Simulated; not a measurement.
# Angle-resolved view of monolayer YCl3, part 2 of 3

Aim: the bands that angle-resolved photoemission would see on monolayer YCl3, and the vacuum level.

DFT, PBEsol, plane-wave PAW, default files, scalar-relativistic.

So far, gap on the k-mesh (eV): step 3 (relaxing the atoms) 4.94.

### Step 4. Layer-resolved bands, DOS and potential

The main run: bands along the zone's path, the projected DOS and the planar potential.

File input.yaml:

```yaml
crystal:
  lattice:
    - [6.7559947624, -0.0095597677, 0.0]
    - [-3.366859623, 5.857287162, 0.0]
    - [0.0, 0.0, 17.9700554256]
  atoms:
    - { symbol: Cl, position: [0.8036497677, 0.8036497677, 0.5823886637] }
    - { symbol: Cl, position: [0.5291120255, 0.1665576905, 0.5823263953] }
    - { symbol: Cl, position: [0.1665576905, 0.5291120255, 0.5823263953] }
    - { symbol: "Y", position: [0.8331825765, 0.4997973095, 0.5] }
    - { symbol: "Y", position: [0.4997973095, 0.8331825765, 0.5] }
    - { symbol: Cl, position: [0.1664221955, 0.8038678605, 0.4176736047] }
    - { symbol: Cl, position: [0.8038678605, 0.1664221955, 0.4176736047] }
    - { symbol: Cl, position: [0.5293301183, 0.5293301183, 0.4176113363] }
kpoints:
  mp_grid: { grid: [6, 6, 1] }
scf:
  occupations: { method: fermi_dirac, width: 0.02 }
  n_extra_bands: 15
hamiltonian:
  xc: pbesol
  pseudopotentials: { kind: paw }
output:
  forces: true
  write_potential: true
  volumetric_format: []
  efg: { contact_densities: true }
  dos:
    projected: true
    de: 0.05
    e_range: [-30, 12]
    method: { smearing: { sigma: 0.12, scheme: gaussian } }
  eigenstates:
    kpoints:
      - [0.5, 0.0, 0.0]
      - [0.45833333, 0.0, 0.0]
      - [0.41666667, 0.0, 0.0]
      - [0.375, 0.0, 0.0]
      - [0.33333333, 0.0, 0.0]
      - [0.29166667, 0.0, 0.0]
      # [... 38 more points ...]
      - [0.04545455, 0.04545455, 0.0]
      - [0.02272727, 0.02272727, 0.0]
    e_range: [-8.0, 6.0]
    unfold:
      supercell_matrix: [[1, 0, 0], [0, 1, 0], [0, 0, 1]]
      layers:
        axis: 3
        edges: [0.195018, 0.437054, 0.466611, 0.533389, 0.562945, 0.804981]
```

Launch:

```sh
$ dft run input.yaml --threads 4 --pin off --max-ram 12288MiB --backend cpu --events-out ev --progress --plain --runs-dir out
```

Numbers of over 12 decimals in the logs are rounded to 6 here.

The program printed:

```text
[...]
Y: output.efg is read without spin–orbit coupling, which moves field gradients at and beside such atoms by some per cent and up to a factor of two; PAW files take it under magnetization.noncollinear and magnetization.spin_orbit
[...]
Crystal: 8 atoms, lattice volume = 710.529 Å³
Basis set: ecut = 420 eV, 13893 PW (Γ), exchange–correlation on 96×96×250 points (8 copies of the dense FFT grid, shifted against one another)
Bands: 47, of which v1, the nominal top of the filled ones, is band 32 counted from 1 (31 counted from 0)
Symmetry: 4 space group operations
[...]
k-points: 13 of 36
[...]
SCF iter   1: F=—  HF=-13973.268086 eV  |F-HF|=—  |Δ(HF+E_count)|=         —  Δρ=2.28e-3  dr2=7.00e-2  ethr=1.77e-3  ⟨swp⟩=8.0  Hψ=3148  notcnv=0  defer=18
[...]
SCF iter   6: F=-13973.250770 eV  HF=-13973.250770 eV  |F-HF|=1.09e-7  |Δ(HF+E_count)|=   3.24e-6  Δρ=3.69e-6  dr2=7.15e-8  ethr=1.56e-10  ⟨swp⟩=20.9  Hψ=5583  notcnv=0
SCF 1 converged in 6 iterations: F = -13973.250770 eV  dr2 = 7.15e-8
[...]
NSCF: frozen V_eff on 46 k-points
[...]
SCF converged after 6 iterations
Free energy (F): -13973.250770 eV
[...]
Internal energy: -13973.250770 eV  (E = F + TS)
E sigma→0 (E₀):  -13973.250770 eV
Fermi energy:    -2.670786 eV
[...]
--- Forces (eV/Å), atoms counted from 1 ---
  atom   1  Cl    -0.00232785    -0.00401655     0.02425532
  atom   2  Cl     0.00504718     0.00043102     0.02426402
  atom   3  Cl    -0.00213509     0.00459361     0.02426402
  atom   4  Y      0.00087013    -0.00050429     0.00000000
  atom   5  Y     -0.00087013     0.00050429     0.00000000
  atom   6  Cl     0.00213509    -0.00459361    -0.02426402
  atom   7  Cl    -0.00504718    -0.00043102    -0.02426402
  atom   8  Cl     0.00232785     0.00401655    -0.02425532
  max |Σ_I F_I| component: 0.00e0 eV/Å
--- PAW observables at the nuclei: V_zz in 10²¹ V/m², potentials from the cell's mean, atoms counted from 1 ---
  atom   1  Cl V_zz =    -3.888224   η = 0.3968   by run symmetry: allowed
            electrostatic potential = -1766.178725 V   contact ρ = 24017.320988 e/Å³
  atom   2  Cl V_zz =    -3.884695   η = 0.3997   by run symmetry: allowed
            electrostatic potential = -1766.178814 V   contact ρ = 24017.320512 e/Å³
  atom   3  Cl V_zz =    -3.884695   η = 0.3997   by run symmetry: allowed
            electrostatic potential = -1766.178814 V   contact ρ = 24017.320512 e/Å³
  atom   4  Y  V_zz =    +0.796222   η = 0.0060   by run symmetry: allowed
            electrostatic potential = -5701.308747 V   contact ρ = 443148.996093 e/Å³
  atom   5  Y  V_zz =    +0.796222   η = 0.0060   by run symmetry: allowed
            electrostatic potential = -5701.308747 V   contact ρ = 443148.996093 e/Å³
  atom   6  Cl V_zz =    -3.884695   η = 0.3997   by run symmetry: allowed
            electrostatic potential = -1766.178814 V   contact ρ = 24017.320512 e/Å³
  atom   7  Cl V_zz =    -3.884695   η = 0.3997   by run symmetry: allowed
            electrostatic potential = -1766.178814 V   contact ρ = 24017.320512 e/Å³
  atom   8  Cl V_zz =    -3.888224   η = 0.3968   by run symmetry: allowed
            electrostatic potential = -1766.178725 V   contact ρ = 24017.320988 e/Å³
--- Band table (eV; the first three rows and the last of 13) ---
  k-point 0: bands = [... 28 lower, -5.2489, -5.2480, -5.1975, -5.1965, 0.3323, 0.4374, 0.4377, 0.5718, ... 11 higher]
  k-point 1: bands = [... 28 lower, -5.3634, -5.2824, -5.2269, -5.2107, 0.1730, 0.2382, 0.3874, 0.6497, ... 11 higher]
  k-point 2: bands = [... 28 lower, -5.4233, -5.3195, -5.1848, -5.1820, -0.0837, 0.0776, 0.3151, 0.6264, ... 11 higher]
  k-point 12: bands = [... 28 lower, -5.3571, -5.3113, -5.1875, -5.1474, -0.2032, 0.0207, 0.2849, 0.6092, ... 11 higher]
```

The job ended after 32 s (4 threads of Arm Neoverse V1, shared host; peak memory 1.6 GiB; 2.1 min of CPU time).

This step gave:

```
free energy                                    : -13973.2508 eV
zero of energy                                 : valence-band maximum
share of occupied states in no projected shell : 0.0035 of the occupied states in the window
```

A(k,E), total over k along the path and E. Zero: valence-band maximum.

Ten even steps from '0' (0.0 eV⁻¹) to '9' (9.5 eV⁻¹), each cell a mean:
```
555443343334555555544445543334
111111111111111100000001111111
222211011011222222333332221101
223345677654322222221222334667
333333222233333333333333333321
000000000000000000000000000000
000000000000000000000000000000
000000000000000000000000000000
000000000000000000000000000000
000000000000000000000000000000
000000000000000000000000000000
000000000000000000000000000000
111111111111111111100000011111
888998888899988888999999999888
776555566555567777654566655556
788999999999987778888888899999
444444444444444444555544444444
000000000000000000000000000000
000000000000000000000000000000
000000000000000000000000000000
000000000000000000000000000000
000000000000000000000000000000
```
Columns: k along the path (Å⁻¹) from 0 to 2.00 (not evenly spaced); rows upwards: E (eV) from -5.22 to 7.81.

A(k,E), top over k along the path and E. Zero: valence-band maximum.

Ten even steps from '0' (0.01 eV⁻¹) to '9' (3.32 eV⁻¹), each cell a mean:
```
223222222222332222222222322222
000111111111000000000000011111
000000000000000000000000000000
000111222211100000000000011222
111111100111111111111111111110
000000000000000000000000000000
000000000000000000000000000000
000000000000000000000000000000
000000000000000000000000000000
000000000000000000000000000000
000000000000000000000000000000
000000000000000000000000000000
111111111111111111100000011111
888998888899988888999999999888
776545555555567776554556655555
777888888888877777777777788888
444433333333444444444444443333
000000000000000000000000000000
000000000000000000000000000000
000000000000000000000000000000
000000000000000000000000000000
000000000000000000000000000000
```
Columns: k along the path (Å⁻¹) from 0 to 2.00 (not evenly spaced); rows upwards: E (eV) from -5.22 to 7.81.

A(k,E), middle over k along the path and E. Zero: valence-band maximum.

Ten even steps from '_' (0.01 eV⁻¹) to '@' (3.54 eV⁻¹), each cell a mean:
```
++========------------========++++++++++====++++++==--------
..............__....................__________............__
====----::............::--==============++======----::......
--====++**%%@@@@@@%%##++====------------::------==++**%%@@@@
==========--::::::----================================--::::
____________________________________________________________
____________________________________________________________
____________________________________________________________
____________________________________________________________
____________________________________________________________
____________________________________________________________
____________________________________________________________
____________________________________________________________
......................................::::::................
::..........::::::::..........::........................::::
::--------------------------::::::------------::------------
......................................::::::................
____________________________________________________________
____________________________________________________________
____________________________________________________________
____________________________________________________________
____________________________________________________________
```
Columns: k along the path (Å⁻¹) from 0 to 2.00 (not evenly spaced); rows upwards: E (eV) from -5.22 to 7.81.

Peaks of A(k,E) at the labelled points: for each region the eleven nearest the zero at most, each over 6 % of that point's highest, and the highest may be left out; weight and spread sum the levels within three half widths or 0.3 eV, so near peaks share levels. Peaks of the spectral function, the first 40 of 127 rows:

| point | weight on | E (eV) | A (1/eV) | weight near the peak | rms spread of levels (eV) |
| --- | --- | --- | --- | --- | --- |
| S | total | -2.18 | 4.082 | 2 | 0.149 |
| S | total | -1.62 | 9.477 | 6 | 0.175 |
| S | total | -1.4 | 8.966 | 5 | 0.181 |
| S | total | -1.1 | 6.373 | 5 | 0.21 |
| S | total | -0.92 | 9.082 | 5 | 0.156 |
| S | total | -0.72 | 8.325 | 5 | 0.171 |
| S | total | -0.18 | 9.571 | 6 | 0.163 |
| S | total | -0.04 | 8.825 | 5 | 0.122 |
| S | total | 4.96 | 3.98 | 2 | 0.111 |
| S | total | 5.16 | 4.269 | 3 | 0.2 |
| S | total | 5.44 | 4.107 | 2 | 0.133 |
| S | top | -2.18 | 1.339 | 0.635 | 0.149 |
| S | top | -1.62 | 2.935 | 1.857 | 0.174 |
| S | top | -1.4 | 2.848 | 1.568 | 0.179 |
| S | top | -0.92 | 3.136 | 1.693 | 0.153 |
| S | top | -0.72 | 2.808 | 1.694 | 0.168 |
| S | top | -0.18 | 3.275 | 2.072 | 0.162 |
| S | top | -0.04 | 3.13 | 1.762 | 0.124 |
| S | top | 4.96 | 0.661 | 0.329 | 0.111 |
| S | top | 5.16 | 0.675 | 0.469 | 0.197 |
| S | top | 5.44 | 0.572 | 0.3 | 0.133 |
| S | top | 5.76 | 0.366 | 0.084 | 0 |
| S | middle | -2.18 | 0.5 | 0.285 | 0.146 |
| S | middle | -1.64 | 1.408 | 0.919 | 0.179 |
| S | middle | -1.4 | 1.285 | 0.718 | 0.184 |
| S | middle | -1.12 | 0.833 | 0.61 | 0.198 |
| S | middle | -0.92 | 0.834 | 0.497 | 0.167 |
| S | middle | -0.74 | 0.793 | 0.471 | 0.179 |
| S | middle | -0.46 | 0.723 | 0.557 | 0.217 |
| S | middle | -0.2 | 0.799 | 0.488 | 0.165 |
| S | middle | 4.96 | 1.581 | 0.786 | 0.111 |
| S | middle | 5.18 | 1.748 | 1.28 | 0.203 |
| S | middle | 5.44 | 2.004 | 0.89 | 0.132 |
| Γ | total | -2.1 | 4.861 | 2 | 0.076 |
| Γ | total | -1.98 | 5.134 | 2 | 0.076 |
| Γ | total | -1.52 | 15.58 | 6 | 0.06 |
| Γ | total | -1.08 | 5.643 | 4 | 0.124 |
| Γ | total | -0.8 | 10.72 | 4 | 0.124 |
| Γ | total | -0.08 | 13.81 | 6 | 0.095 |
| Γ | total | 5.6 | 10.24 | 6 | 0.119 |

The DOS has structure finer than the step of the table below, so its rows give means over 1 eV, whole bins alone (the curve runs from -22.1 to 8.85 eV). Peaks (eV: height): total -20.1: 39.2, -12.3: 27.1, -1.5: 23.7, -0.1: 27.7; Cl 3p -1.5: 19.4, -0.1: 27.1; Cl 3s -12.3: 25.0; Y 4d 5.1: 7.58, 5.9: 7.77, 6.3: 8.68, 7.8: 10.0; Y 5s -12.7: 1.01, -2.1: 0.906, 7.5: 1.01, 8.3: 0.968.

* holds the states left over by the projection beside any projected weight of its own. Table of DOS by E, zero at the valence-band maximum; means over each step; values in states/eV/cell:

| E (eV) | total | Cl 3p | Cl 3s | Y 4d | Y 5s | Y 5p* | Y 4p |
| --- | --- | --- | --- | --- | --- | --- | --- |
| -21 | 0.0833 | 0.00144 | 0.00200 | 1.5e-4 | 6.4e-5 | 0 | 0.0796 |
| -20 | 11.9 | 0.179 | 0.155 | 0.0169 | 0.0145 | 0 | 11.5 |
| -19 | 0 | 0 | 0 | 0 | 0 | 0 | 0 |
| -18 | 0 | 0 | 0 | 0 | 0 | 0 | 0 |
| -17 | 0 | 0 | 0 | 0 | 0 | 0 | 0 |
| -16 | 0 | 0 | 0 | 0 | 0 | 0 | 0 |
| -15 | 0 | 0 | 0 | 0 | 0 | 0 | 0 |
| -14 | 0 | 0 | 0 | 0 | 0 | 0 | 0 |
| -13 | 4.06 | 0.00854 | 3.47 | 0.232 | 0.325 | 0.0310 | 0 |
| -12 | 7.94 | 0.00885 | 7.31 | 0.371 | 0.0841 | 0.157 | 0 |
| -11 | 0 | 0 | 0 | 0 | 0 | 0 | 0 |
| -10 | 0 | 0 | 0 | 0 | 0 | 0 | 0 |
| -9 | 0 | 0 | 0 | 0 | 0 | 0 | 0 |
| -8 | 0 | 0 | 0 | 0 | 0 | 0 | 0 |
| -7 | 0 | 0 | 0 | 0 | 0 | 0 | 0 |
| -6 | 0 | 0 | 0 | 0 | 0 | 0 | 0 |
| -5 | 0 | 0 | 0 | 0 | 0 | 0 | 0 |
| -4 | 0 | 0 | 0 | 0 | 0 | 0 | 0 |
| -3 | 0.00112 | 9.0e-4 | 0 | 8.9e-5 | 1.2e-4 | 6.9e-6 | 0 |
| -2 | 10.0 | 8.08 | 0.116 | 1.36 | 0.358 | 0.0922 | 0 |
| -1 | 13.7 | 12.2 | 0.0828 | 1.18 | 0.0430 | 0.196 | 0 |
| 0 | 12.3 | 12.0 | 0.0161 | 0.211 | 0.0146 | 0.0985 | 0 |
| 1 | 0 | 0 | 0 | 0 | 0 | 0 | 0 |
| 2 | 0 | 0 | 0 | 0 | 0 | 0 | 0 |
| 3 | 0 | 0 | 0 | 0 | 0 | 0 | 0 |
| 4 | 0 | 0 | 0 | 0 | 0 | 0 | 0 |
| 5 | 5.22 | 0.725 | 0.00932 | 4.15 | 0.0297 | 0.306 | 0 |
| 6 | 6.72 | 0.646 | 0.00801 | 5.70 | 0.0667 | 0.302 | 0 |
| 7 | 3.00 | 0.343 | 0.207 | 1.31 | 0.491 | 0.642 | 0 |
| 8 | 7.65 | 1.01 | 0.381 | 3.82 | 0.499 | 1.95 | 0 |

This run's widths, added to any smearing of the DOS itself: Gaussian 0.2 eV, Lorentzian 0.05 eV plus 0.03 an eV of depth. Table of intensity by binding energy, zero at the valence-band maximum; values in % of the maximum within 13 eV:

```csv
binding energy (eV),21.2 eV,60 eV,1486.7 eV,9251.7 eV
0,64.6,64.7,29.2,3.88
2,35.0,34.9,18.3,5.33
4,0.272,0.370,0.285,0.160
6,0.0848,0.257,0.280,0.221
8,0.0415,0.390,0.465,0.415
10,0.0246,1.13,1.30,1.24
12,-,38.5,41.6,41.6
14,-,2.73,3.21,3.08
16,-,0.801,1.44,1.14
18,-,1.33,3.54,2.45
20,-,37.1,109,73.2
22,-,1.70,4.85,3.28
```

Maxima picked by a test of local sharpness, so broad peaks and shoulders can be missing; peaks within 0.45 eV of a curve's cut are left out. Valence peaks, by row:

| photon energy (eV) | binding energy (eV) | height (% of the maximum within 13 eV) | main shell | its share (%) |
| --- | --- | --- | --- | --- |
| 21.2 | 1.524 | 84.89 | Cl 3p | 86.04 |
| 21.2 | 0.1739 | 100 | Cl 3p | 98.52 |
| 60 | 20.17 | 44.15 | Y 4p | 95.68 |
| 60 | 12.37 | 92.63 | Cl 3s | 98.44 |
| 60 | 1.524 | 79.3 | Cl 3p | 92.64 |
| 60 | 0.1739 | 100 | Cl 3p | 99.11 |
| 1487 | 20.17 | 129.6 | Y 4p | 98.74 |
| 1487 | 12.37 | 100 | Cl 3s | 97.89 |
| 1487 | 1.524 | 40.32 | Cl 3p | 81.09 |
| 1487 | 0.1739 | 45.31 | Cl 3p | 97.33 |
| 9252 | 20.17 | 87.13 | Y 4p | 98.42 |
| 9252 | 12.37 | 100 | Cl 3s | 98.8 |
| 9252 | 1.524 | 6.204 | Cl 3p | 65.93 |
| 9252 | 0.1739 | 6.057 | Cl 3p | 91.1 |

From the valence-band maximum. The planar mean, electrostatic potential by z:

```csv
z (Å),"planar mean, electrostatic potential (eV)"
0.0,8.32
0.5,8.32
1.0,8.32
1.5,8.32
2.0,8.32
2.5,8.32
3.0,8.32
3.5,8.32
4.0,8.32
4.5,8.32
5.0,8.31
5.5,8.28
6.0,8.11
6.5,7.14
7.0,2.37
7.5,-1.90
8.0,-0.660
8.5,-1.10
9.0,-2.97
9.5,-0.922
10.0,-0.813
10.5,-1.83
11.0,2.77
11.5,7.28
12.0,8.13
12.5,8.29
13.0,8.32
13.5,8.32
14.0,8.32
14.5,8.32
15.0,8.32
15.5,8.32
16.0,8.32
16.5,8.32
17.0,8.32
17.5,8.32
```

The intensity has structure finer than the step of the table below, so its rows give means over 1 eV, whole bins alone (the curve runs from -22.1 to 1.45 eV). Peaks (eV: height): Cl K-beta -0.3: 99.7; Cl K-beta, E along x -0.3: 95.8; Cl K-beta, E along y -0.3: 95.8; Cl K-beta, E along z -0.4: 109; Cl L2,3 -12.4: 99.3.

Shapes are the site's partial DOS without matrix elements, which overweights lines from ligand s bands. Table of intensity by emission energy less the core level's binding energy, zero at the valence-band maximum; means over each step; values in % of the unpolarised maximum:

```csv
emission energy less the core level's binding energy (eV),Cl K-beta,"Cl K-beta, E along x","Cl K-beta, E along y","Cl K-beta, E along z","Cl L2,3",Y L-beta2
-21,0.402,0.399,0.399,0.407,0.541,0.850
-20,0.662,0.684,0.684,0.618,1.07,1.09
-19,0.285,0.297,0.297,0.260,0.367,0.987
-18,0.161,0.164,0.164,0.155,0.332,1.04
-17,0.141,0.143,0.143,0.139,0.454,1.34
-16,0.145,0.146,0.146,0.144,0.733,1.95
-15,0.160,0.160,0.160,0.160,1.45,3.35
-14,0.188,0.185,0.185,0.193,4.54,7.30
-13,0.252,0.239,0.239,0.279,44.1,17.5
-12,0.289,0.277,0.277,0.313,57.9,18.5
-11,0.300,0.299,0.299,0.303,5.74,8.22
-10,0.360,0.361,0.361,0.358,1.63,4.14
-9,0.453,0.456,0.456,0.448,0.788,2.96
-8,0.593,0.598,0.598,0.584,0.466,2.76
-7,0.813,0.821,0.821,0.797,0.309,3.13
-6,1.19,1.21,1.21,1.16,0.221,4.13
-5,1.93,1.96,1.96,1.86,0.168,6.37
-4,3.74,3.84,3.84,3.54,0.137,12.0
-3,11.8,12.5,12.5,10.6,0.171,30.3
-2,55.9,58.1,58.1,51.5,1.24,79.3
-1,89.3,88.3,88.3,91.4,0.969,84.2
0,72.6,70.5,70.5,76.8,0.292,39.9
```

Sums over each group's atoms; left-over states aren't shared out by site. Site centres, by row:

```
  group  element  shell  occupied states  centre of occupied part (eV)  centre up to the window's top (eV)
layer 1       Cl     3s            5.572                        -12.32                              -11.24
layer 1       Cl     3p            16.21                        -1.031                              -0.417
layer 2        Y     5s           0.8395                        -7.442                               1.872
layer 2        Y     4p            11.63                        -20.18                              -20.18
layer 2        Y     4d            3.377                         -3.45                               4.575
layer 3       Cl     3s            5.572                        -12.32                              -11.24
layer 3       Cl     3p            16.21                        -1.031                              -0.417
```

The spectra weight each projected shell by its atomic cross section (Dirac–Hartree–Slater) and angular factor, for linear light with the analyser at 0° from the polarisation. Broadening, on top of any smearing of the DOS itself: a Gaussian of 0.2 eV and a Lorentzian of 0.05 eV plus 0.03 times the binding energy (full widths), Fermi edge at 20 K. Each atom is damped by exp[−depth/(λ cos θ)], θ = 0° from the normal, λ from the universal curve. Curves are cut 10 eV under the photon energy, above any shell that the free atom's threshold puts out of reach, or at the lower edge of the window: 11.2 eV at 21.2 eV, 22.2 eV at 60 eV, 22.2 eV at 1486.7 eV and 22.2 eV at 9251.7 eV. A star in tables and legends marks shells that hold the states left over by the projection (0.4 % of the filled ones), a stand-in for orbitals that the files don't project on. Dipole terms alone, which is rough above 3 keV; no background, satellites or final-state effects.

How the area divides among the shells (%):

| shell | 21.2 eV | 60 eV | 1486.7 eV | 9251.7 eV |
| --- | --- | --- | --- | --- |
| Cl 3s | 0.0 | 31.7 | 30.9 | 47.3 |
| Cl 3p | 92.8 | 49.3 | 19.9 | 3.8 |
| Y 4p | 0.0 | 16.9 | 46.5 | 47.3 |
| Y 4d | 7.2 | 1.8 | 2.2 | 0.3 |

Cross sections used, in Mb an electron:

```csv
shell,21.2 eV,60 eV,1486.7 eV,9251.7 eV
Cl 3s,-,0.20,0.0012,1.4e-5
Cl 3p,2.7,0.18,3.8e-4,8.2e-7
Y 4p,-,0.17,0.0021,1.9e-5
Y 4d,4.2,0.040,4.0e-4,5.8e-7
```

(Continued in part 3 of 3.)

[Logs are printed without paths, hosts, clocks, repeated set-up lines and the standing remarks that a program may print on its own settings, such as how far it seeks lower states.]

[Hosts, paths, dates, database ids (printed as entryN), source tags and the programs' standing remarks are cut or masked in the printed files.]

[Maps of the electrostatic potential energy from the program leave out the sawtooth potential of an applied field or a dipole correction, so their vacuum need not be flat; work functions include it.]
